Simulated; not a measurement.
# A ladder of settings on fluorite-type ScH2, an end member of the LuH2–ScH2 series (96 atoms), part 2 of 3

One fixed geometry of fluorite-type ScH2, an end member of the LuH2–ScH2 series (96 atoms) is solved on a ladder of settings. A setting counts as converged where the r.m.s. difference of forces stays under 1 % of the r.m.s. force.

Kohn-Sham DFT, PBE, PAW (set soft_2), plane waves.

So far. Step 3 (Γ point alone): Forces differ from the reference by 73 meV/Å r.m.s., 53 % of their size, far over a tolerance of 1 %; the energy by +50 meV/atom and the pressure by +1.3 GPa. The setting is coarser than the default on purpose. Step 4 (Own harder PAW set (800 eV)): Forces differ from the reference by 0.14 meV/Å r.m.s., 0.10 % of their size. It took 7.6 min and 10 cycles; the reference's time can't be set against it, since the two runs asked for unlike analyses.

## (5) Accuracy high

The program's preset is set to high. The cutoff stays at 420 eV, so this doesn't test the plane-wave basis.

This step: Kohn-Sham DFT, PBE, PAW (set soft_2), plane waves.

input.yaml

```yaml
crystal:
  lattice:
    - [9.5664, 0.0, 0.0]
    - [0.0, 9.5664, 0.0]
    - [0.0, 0.0, 9.5664]
  atoms:
    [... the 96 atom lines of step 2 ...]
kpoints:
  mp_grid: { grid: [2, 2, 2] }
hamiltonian:
  xc: pbe
scf:
  occupations: { method: gaussian, width: 0.05 }
output:
  forces: true
  stress: true
  populations: intrinsic
  dos:
    method: { smearing: { sigma: 0.08 } }
    de: 0.1
    projected: { site_lists: { H: [H], Sc: [Sc] } }
  eigenvalues: true
accuracy: high
```

Command:

```sh
> dft run input.yaml --threads 4 --pin off --max-ram 8192MiB --backend cpu --events-out ev --progress --plain --runs-dir out
```

Numbers of over 12 decimals in the logs are rounded to 6 here.

The log of the run:

```text
[...]
Crystal: 96 atoms, lattice volume = 875.479 Å³
Basis set: ecut = 420 eV, 17071 PW (Γ), exchange–correlation on 144×144×144 points (8 copies of the dense FFT grid, shifted against one another)
Bands: 304, of which v1, the nominal top of the filled ones, is band 208 counted from 1 (207 counted from 0)
Symmetry: 1 space group operations
[...]
k-points: 8
[...]
SCF iter   1: F=—  HF=-69426.627419 eV  |F-HF|=—  |Δ(HF+E_count)|=         —  Δρ=9.36e-4  dr2=1.32e-2  ethr=1.77e-3  ⟨swp⟩=5.1  Hψ=8839  notcnv=0  defer=92
[...]
SCF iter   7: F=—  HF=-69426.626064 eV  |F-HF|=—  |Δ(HF+E_count)|=   1.05e-9  Δρ=6.03e-7  dr2=4.36e-9  ethr=1.53e-11  ⟨swp⟩=2.0  Hψ=2821  notcnv=0
SCF iter   8: F=-69426.626064 eV  HF=-69426.626064 eV  |F-HF|=2.18e-10  |Δ(HF+E_count)|=  2.62e-10  Δρ=1.54e-7  dr2=4.46e-10  ethr=1.00e-12  ⟨swp⟩=3.4  Hψ=5808  notcnv=0
SCF 1 converged in 8 iterations: F = -69426.626064 eV  dr2 = 4.46e-10
[...]
SCF converged after 8 iterations
Free energy (F): -69426.626064 eV
[...]
Internal energy: -69426.569349 eV  (E = F + TS)
E sigma→0 (E₀):  -69426.597707 eV
Entropy (-TS):   -0.056716 eV (-0.591 meV/atom)
Fermi energy:    9.084274 eV
[...]
Σ components = -69426.626064   (vs F -69426.626064, Δ=0.00e0)
--- Forces (eV/Å), atoms counted from 1 ---
  atom   1  Sc     0.07146135     0.28658099    -0.22906194
  atom   2  H      0.06661229     0.01369619    -0.03492359
  atom   3  H      0.06035720     0.01203532     0.03800802
  atom   4  Sc     0.17146999    -0.13742844     0.17763028
[...]
atom  96  H     -0.05199146     0.01077189    -0.05288847
  max |Σ_I F_I| component: 1.50e-6 eV/Å
--- Stress (GPa, compression-positive) ---
       -0.525479       0.158876       0.018195
        0.158876      -0.520693       0.114672
        0.018195       0.114672      -0.525171
  P = ⅓ Tr σ = -0.5238 GPa (-5.238 kbar)
--- Band table (eV; the first three rows and the last of 8) ---
[...]
--- intrinsic populations: 96 sites ---
  site symbol       q [e]
     0     Sc     10.4551
     1      H      1.2728
     2      H      1.2700
[...]
95      H      1.2726
  spilling = 0.000000 (of n_electrons = 416.000000)
```

The job ended after 2.6 min (4 threads of Arm Neoverse N1, shared host; peak memory 5.7 GiB; 10 min of CPU time).

Forces differ from the reference by 0.019 meV/Å r.m.s., 0.014 % of their size, well within a tolerance of 1 %.

## (6) Functional revPBE

This functional strengthens the gradient correction of exchange, which tends to weaken binding against PBE.

This step: Kohn-Sham DFT, revPBE, PAW (set soft_2), plane waves.

input.yaml, the sections that differ from step 5:

```yaml
hamiltonian:
  xc: revpbe
output:
  forces: true
  stress: true
  populations: true
  dos:
    method: { smearing: { sigma: 0.1 } }
    de: 0.1
    projected: { site_lists: { H: [H], Sc: [Sc] } }
  eigenvalues: true
# crystal, kpoints, scf: as in step 5
# accuracy: removed
```

The log of the run:

```text
[...]
Crystal: 96 atoms, lattice volume = 875.479 Å³
Basis set: ecut = 420 eV, 17071 PW (Γ), exchange–correlation on 128×128×128 points (8 copies of the dense FFT grid, shifted against one another)
Bands: 304, of which v1, the nominal top of the filled ones, is band 208 counted from 1 (207 counted from 0)
Symmetry: 1 space group operations
[...]
k-points: 8
[...]
SCF iter   1: F=—  HF=-69526.773893 eV  |F-HF|=—  |Δ(HF+E_count)|=         —  Δρ=2.33e-3  dr2=3.54e-2  ethr=1.77e-3  ⟨swp⟩=5.2  Hψ=8865  notcnv=0  defer=93
[...]
SCF iter   6: F=—  HF=-69526.775156 eV  |F-HF|=—  |Δ(HF+E_count)|=   5.39e-7  Δρ=3.86e-6  dr2=1.29e-7  ethr=9.83e-10  ⟨swp⟩=2.0  Hψ=2387  notcnv=0  defer=194
SCF iter   7: F=-69526.775156 eV  HF=-69526.775156 eV  |F-HF|=3.91e-9  |Δ(HF+E_count)|=   4.05e-8  Δρ=7.90e-7  dr2=8.37e-9  ethr=2.40e-11  ⟨swp⟩=8.5  Hψ=9863  notcnv=0
SCF 1 converged in 7 iterations: F = -69526.775156 eV  dr2 = 8.37e-9
[...]
SCF converged after 7 iterations
Free energy (F): -69526.775156 eV
[...]
Internal energy: -69526.718449 eV  (E = F + TS)
E sigma→0 (E₀):  -69526.746802 eV
Entropy (-TS):   -0.056707 eV (-0.591 meV/atom)
Fermi energy:    9.176537 eV
[...]
Σ components = -69526.775156   (vs F -69526.775156, Δ=0.00e0)
--- Forces (eV/Å), atoms counted from 1 ---
  atom   1  Sc     0.07137874     0.28841550    -0.23127811
  atom   2  H      0.06750993     0.01359900    -0.03542871
  atom   3  H      0.06116506     0.01271931     0.03742887
  atom   4  Sc     0.17224099    -0.13951057     0.17853071
[...]
atom  96  H     -0.05208600     0.01073810    -0.05358334
  max |Σ_I F_I| component: 4.85e-6 eV/Å
--- Stress (GPa, compression-positive) ---
        1.258055       0.159617       0.018473
        0.159617       1.262741       0.115123
        0.018473       0.115123       1.258419
  P = ⅓ Tr σ = 1.2597 GPa (12.597 kbar)
--- Band table (eV; the first three rows and the last of 8) ---
[...]
--- Löwdin populations: 96 sites ---
  site symbol       q [e]
     0     Sc     10.3954
     1      H      1.2725
     2      H      1.2698
[...]
95      H      1.2724
  spilling = 0.004648 (of n_electrons = 416.000000)
```

It took 2.5 min on 4 threads; peak memory 5.6 GiB; 9.7 min of CPU time.

Forces differ from the reference by 0.91 meV/Å r.m.s., 0.67 % of their size; the pressure by +1.8 GPa.

## (7) Cutoff 250 eV

The basis is cut, and this run measures the price in accuracy. It goes from 420 to 250 eV.

This step: Kohn-Sham DFT, PBE, PAW (set soft_2), plane waves.

input.yaml, the sections that differ from step 6:

```yaml
hamiltonian:
  xc: pbe
output:
  forces: true
  stress: true
  populations: intrinsic
  dos:
    method: { smearing: { sigma: 0.15 } }
    de: 0.1
    projected: { site_lists: { H: [H], Sc: [Sc] } }
  eigenvalues: true
basis:
  ecutwfc: "250 eV"
# crystal, kpoints, scf: as in step 6
```

The log of the run:

```text
Warning: basis.ecutwfc = 250 eV is below the records' recommended 420 eV, and the density's cutoff is lower with it unless basis.ecutrho_ratio is high enough to keep the records' density cutoff: compare with a run at a higher cutoff
[...]
Crystal: 96 atoms, lattice volume = 875.479 Å³
Basis set: ecut = 250 eV, 7881 PW (Γ), exchange–correlation on 100×100×100 points (8 copies of the dense FFT grid, shifted against one another)
Bands: 304, of which v1, the nominal top of the filled ones, is band 208 counted from 1 (207 counted from 0)
Symmetry: 1 space group operations
[...]
k-points: 8
[...]
SCF iter   1: F=—  HF=-69412.226938 eV  |F-HF|=—  |Δ(HF+E_count)|=         —  Δρ=1.18e-2  dr2=3.07e-1  ethr=1.77e-3  ⟨swp⟩=4.8  Hψ=8774  notcnv=0  defer=81
[...]
SCF iter   7: F=-69412.256230 eV  HF=-69412.256230 eV  |F-HF|=2.34e-8  |Δ(HF+E_count)|=   8.72e-8  Δρ=1.77e-6  dr2=3.58e-8  ethr=2.40e-11  ⟨swp⟩=9.0  Hψ=9708  notcnv=0
SCF 1 converged in 7 iterations: F = -69412.256230 eV  dr2 = 3.58e-8
[...]
SCF converged after 7 iterations
Free energy (F): -69412.256230 eV
[...]
Internal energy: -69412.199218 eV  (E = F + TS)
E sigma→0 (E₀):  -69412.227724 eV
Entropy (-TS):   -0.057012 eV (-0.594 meV/atom)
Fermi energy:    9.087101 eV
[...]
--- Forces (eV/Å), atoms counted from 1 ---
  atom   1  Sc     0.06681645     0.27341333    -0.21711073
  atom   2  H      0.06492334     0.01249104    -0.03291326
  atom   3  H      0.05845026     0.01093920     0.03565082
  atom   4  Sc     0.16433079    -0.13379277     0.16844822
  atom   5  H     -0.06332293    -0.10339335     0.09230261
  atom   6  H     -0.05019905     0.04062351    -0.07173756
  atom   7  Sc     0.23949364     0.11063359    -0.04426363
  atom   8  H      0.08042487    -0.16070838     0.08656622
  atom   9  H     -0.01330473    -0.05056024    -0.15360125
  atom  10  Sc     0.03816336    -0.24389938     0.15191421
  atom  11  H     -0.10325351    -0.01732216     0.06698153
  atom  12  H     -0.01652352    -0.13740895    -0.02882171
  atom  13  Sc    -0.22480318    -0.04853226    -0.10355711
  atom  14  H      0.19620633     0.09971531     0.03625269
[...]
atom  95  H      0.08170903    -0.00489113     0.01631482
  atom  96  H     -0.04977968     0.01015619    -0.05017074
  max |Σ_I F_I| component: 1.77e-6 eV/Å
--- Stress (GPa, compression-positive) ---
        0.092757       0.150606       0.018419
        0.150606       0.100040       0.109098
        0.018419       0.109098       0.095732
  P = ⅓ Tr σ = 0.0962 GPa (0.962 kbar)
--- Band table (eV; the first three rows and the last of 8) ---
[...]
--- intrinsic populations: 96 sites ---
  site symbol       q [e]
     0     Sc     10.4616
     1      H      1.2695
     2      H      1.2668
[...]
95      H      1.2694
  spilling = -0.000000 (of n_electrons = 416.000000)
```

Elapsed: 76 s, on 4 threads; peak memory 3 GiB; 5 min of CPU time.

The program notes that the cutoff lies under the one recommended for these potentials.

Forces differ from the reference by 6.5 meV/Å r.m.s., 4.8 % of their size, over a tolerance of 1 %; the energy by +150 meV/atom and the pressure by +0.62 GPa. The setting is coarser than the default on purpose.

## (8) Functional PBEsol

PBEsol restores the gradient expansion of exchange for slowly varying densities and usually gives shorter bonds in solids than PBE.

This step: Kohn-Sham DFT, PBEsol, PAW (set soft_2), plane waves.

input.yaml, the sections that differ from step 7:

```yaml
hamiltonian:
  xc: pbesol
output:
  forces: true
  stress: true
  populations: true
  dos:
    method: { smearing: { sigma: 0.08 } }
    de: 0.1
    projected: { site_lists: { H: [H], Sc: [Sc] } }
  eigenvalues: true
# crystal, kpoints, scf: as in step 7
# basis: removed
```

The log of the run:

```text
[...]
Crystal: 96 atoms, lattice volume = 875.479 Å³
Basis set: ecut = 420 eV, 17071 PW (Γ), exchange–correlation on 128×128×128 points (8 copies of the dense FFT grid, shifted against one another)
Bands: 304, of which v1, the nominal top of the filled ones, is band 208 counted from 1 (207 counted from 0)
Symmetry: 1 space group operations
[...]
k-points: 8
[...]
SCF iter   1: F=—  HF=-68636.220707 eV  |F-HF|=—  |Δ(HF+E_count)|=         —  Δρ=7.84e-3  dr2=3.60e-1  ethr=1.77e-3  ⟨swp⟩=4.9  Hψ=8907  notcnv=0  defer=94
[...]
SCF iter   6: F=—  HF=-68636.085935 eV  |F-HF|=—  |Δ(HF+E_count)|=   2.09e-7  Δρ=5.56e-6  dr2=1.85e-7  ethr=1.08e-9  ⟨swp⟩=3.0  Hψ=3185  notcnv=0  defer=310
SCF iter   7: F=-68636.085935 eV  HF=-68636.085935 eV  |F-HF|=5.82e-10  |Δ(HF+E_count)|=   1.82e-8  Δρ=8.43e-7  dr2=4.90e-9  ethr=2.40e-11  ⟨swp⟩=8.8  Hψ=9799  notcnv=0
SCF 1 converged in 7 iterations: F = -68636.085935 eV  dr2 = 4.90e-9
[...]
SCF converged after 7 iterations
Free energy (F): -68636.085935 eV
[...]
Internal energy: -68636.029076 eV  (E = F + TS)
E sigma→0 (E₀):  -68636.057505 eV
Entropy (-TS):   -0.056859 eV (-0.592 meV/atom)
Fermi energy:    8.943747 eV
[...]
Σ components = -68636.085935   (vs F -68636.085935, Δ=0.00e0)
--- Forces (eV/Å), atoms counted from 1 ---
  atom   1  Sc     0.07083306     0.28485079    -0.22543190
  atom   2  H      0.06342692     0.01452523    -0.03483767
  atom   3  H      0.05826460     0.01111580     0.04001000
  atom   4  Sc     0.17182303    -0.13361367     0.17756653
[...]
atom  96  H     -0.05181801     0.01126147    -0.05144365
  max |Σ_I F_I| component: 3.46e-6 eV/Å
--- Stress (GPa, compression-positive) ---
       -3.542763       0.158872       0.018377
        0.158872      -3.537984       0.114747
        0.018377       0.114747      -3.542890
  P = ⅓ Tr σ = -3.5412 GPa (-35.412 kbar)
--- Band table (eV; the first three rows and the last of 8) ---
[...]
--- Löwdin populations: 96 sites ---
  site symbol       q [e]
     0     Sc     10.4341
     1      H      1.2508
     2      H      1.2483
[...]
95      H      1.2507
  spilling = 0.005014 (of n_electrons = 416.000000)
```

Wall time 2.4 min (4 threads); peak memory 5.6 GiB.

Forces differ from the reference by 2.0 meV/Å r.m.s., 1.4 % of their size; the pressure by -3.0 GPa.

## (9) Other settings

Changed here: hamiltonian.hubbard.double_counting = "amf", hamiltonian.hubbard.sites = [{"species": "Sc", "l": "d", "u_eff": 1.0}] and kpoints.mp_grid.shift = [0.5, 0.5, 0.5].

This step: Kohn-Sham DFT, PBE+U, PAW (set soft_2), plane waves.

input.yaml, the sections that differ from step 8:

```yaml
kpoints:
  mp_grid: { grid: [2, 2, 2], shift: [0.5, 0.5, 0.5] }
hamiltonian:
  xc: pbe
  hubbard: { sites: [{ species: Sc, l: d, u_eff: 1.0 }], double_counting: amf }
output:
  forces: true
  stress: true
  populations: intrinsic
  dos:
    method: { smearing: { sigma: 0.15 } }
    de: 0.1
    projected: { site_lists: { H: [H], Sc: [Sc] } }
  eigenvalues: true
# crystal, scf: as in step 8
```

The log of the run:

```text
Sc: projections on atomic orbitals take those of the free atom [Ne] 3s2 3p6 3d1 4s2, of charge +0.00 (hamiltonian.pseudopotentials.projection_atoms); the dataset's partial waves leave at most 3.7e-7 of an orbital's norm unspanned inside its sphere
H: projections on atomic orbitals take those of the free atom 1s1, of charge +0.00 (hamiltonian.pseudopotentials.projection_atoms); the dataset's partial waves leave at most 1.2e-11 of an orbital's norm unspanned inside its sphere
[...]
Crystal: 96 atoms, lattice volume = 875.479 Å³
Basis set: ecut = 420 eV, 17071 PW (Γ), exchange–correlation on 128×128×128 points (8 copies of the dense FFT grid, shifted against one another)
Bands: 304, of which v1, the nominal top of the filled ones, is band 208 counted from 1 (207 counted from 0)
Symmetry: 1 space group operations
[...]
k-points: 4 of 8 (time reversal used)
[...]
SCF iter   1: F=—  HF=-69445.622265 eV  |F-HF|=—  |Δ(HF+E_count)|=         —  Δρ=8.33e-2  dr2=5.80e1  ethr=3.10e-3  ⟨swp⟩=5.0  Hψ=4521  notcnv=0  defer=95
[...]
SCF iter  11: F=-69424.967009 eV  HF=-69424.967009 eV  |F-HF|=1.78e-9  |Δ(HF+E_count)|=   3.58e-9  Δρ=9.46e-7  dr2=8.65e-9  ethr=2.40e-11  ⟨swp⟩=10.0  Hψ=5612  notcnv=0
SCF 1 converged in 11 iterations: F = -69424.967009 eV  dr2 = 8.65e-9
[...]
SCF converged after 11 iterations
Free energy (F): -69424.967009 eV
[...]
Internal energy: -69424.758606 eV  (E = F + TS)
E sigma→0 (E₀):  -69424.862808 eV
Entropy (-TS):   -0.208403 eV (-2.171 meV/atom)
Fermi energy:    9.280962 eV
[...]
DFT+U double counting: amf (around mean field; hamiltonian.hubbard.double_counting)
--- Forces (eV/Å), atoms counted from 1 ---
  atom   1  Sc    -0.00308829     0.30400358    -0.11949707
  atom   2  H      0.07664716     0.01296786    -0.04899036
  atom   3  H      0.06005709     0.02553365     0.02282158
  atom   4  Sc     0.17596665    -0.13770606     0.12336515
  atom   5  H     -0.06986742    -0.10972225     0.09794014
  atom   6  H     -0.04499478     0.04484042    -0.08067746
  atom   7  Sc     0.22421397     0.02974389     0.02306317
  atom   8  H      0.07859236    -0.15693604     0.06140697
  atom   9  H     -0.00974886    -0.05814461    -0.14218572
  atom  10  Sc    -0.04984553    -0.24488964     0.13290253
  atom  11  H     -0.08187431    -0.02844277     0.06929387
  atom  12  H     -0.02615322    -0.12052189    -0.01486230
  atom  13  Sc    -0.15481589    -0.09698002    -0.20229858
  atom  14  H      0.17986186     0.10169669     0.03575515
[...]
atom  95  H      0.06836848     0.00171755     0.02243830
  atom  96  H     -0.03314802     0.00820984    -0.03853140
  max |Σ_I F_I| component: 2.45e-6 eV/Å
--- Stress (GPa, compression-positive) ---
       -0.059892       0.149536       0.004902
        0.149536      -0.034917       0.103641
        0.004902       0.103641      -0.030662
  P = ⅓ Tr σ = -0.0418 GPa (-0.418 kbar)
--- Band table (eV) ---
[...]
Occupation matrices written to <dir>
--- intrinsic populations: 96 sites ---
  site symbol       q [e]
     0     Sc     10.4507
     1      H      1.2746
     2      H      1.2718
[...]
95      H      1.2739
  spilling = -0.000000 (of n_electrons = 416.000000)
```

Run time: 3.2 min. Hardware: 4 threads; peak memory 5 GiB.

Notices of the run: filled band counts differ across k points.

Forces differ from the reference by 43 meV/Å r.m.s., 31 % of their size; the pressure by +0.48 GPa. The model changes along with numerical settings, so these numbers mix the two.

## (10) What each setting buys

Each row is set against the plane-wave reference (Kohn-Sham DFT, PBE, PAW (set soft_2), plane waves; r.m.s. force component 0.136 eV/Å). Energies are set beside the reference only for runs with its functional, potentials and electron count. The program adds a Pulay correction for the finite basis to its stress, so pressure follows the cutoff otherwise than in a code without one. Times are for 4 threads of Arm Neoverse N1, shared host. The reference's time includes ELF and grids, which some other runs skip.

```
                                                                                                                                                             run  Δ force, r.m.s. (meV/Å)  share of r.m.s. force (%)  Δ energy (meV/atom)  Δ pressure (GPa)  cycles     time  host memory (GiB)
                                                                                                                                                       reference                        -                          -                    -                 -       6  2.6 min                5.6
                                                                                                                                                   Γ point alone                     72.5                       53.4                 49.6              1.28       7     15 s                1.1
                                                                                                                                     own harder PAW set (800 eV)                    0.137                      0.101                    -             0.007      10  7.6 min                5.9
                                                                                                                                                   accuracy high                    0.019                     0.0141                    0                 0       8  2.6 min                5.7
                                                                                                                                               functional revPBE                    0.909                      0.670                    -              1.78       7  2.5 min                5.6
                                                                                                                                                   cutoff 250 eV                     6.49                       4.78                  150              0.62       7     76 s                3.0
                                                                                                                                               functional PBEsol                     1.96                       1.44                    -             -3.02       7  2.4 min                5.6
hamiltonian.hubbard.double_counting = "amf", hamiltonian.hubbard.sites = [{"species": "Sc", "l": "d", "u_eff": 1.0}] and kpoints.mp_grid.shift = [0.5, 0.5, 0.5]                     42.8                       31.5                    -             0.482      11  3.2 min                  5
```

(Continued in part 3 of 3.)

[Logs are printed without paths, hosts, clocks, repeated set-up lines and the standing remarks that a program may print on its own settings, such as how far it seeks lower states.]

[Hosts, paths, dates, database ids (printed as entryN), source tags and the programs' standing remarks are cut or masked in the printed files.]
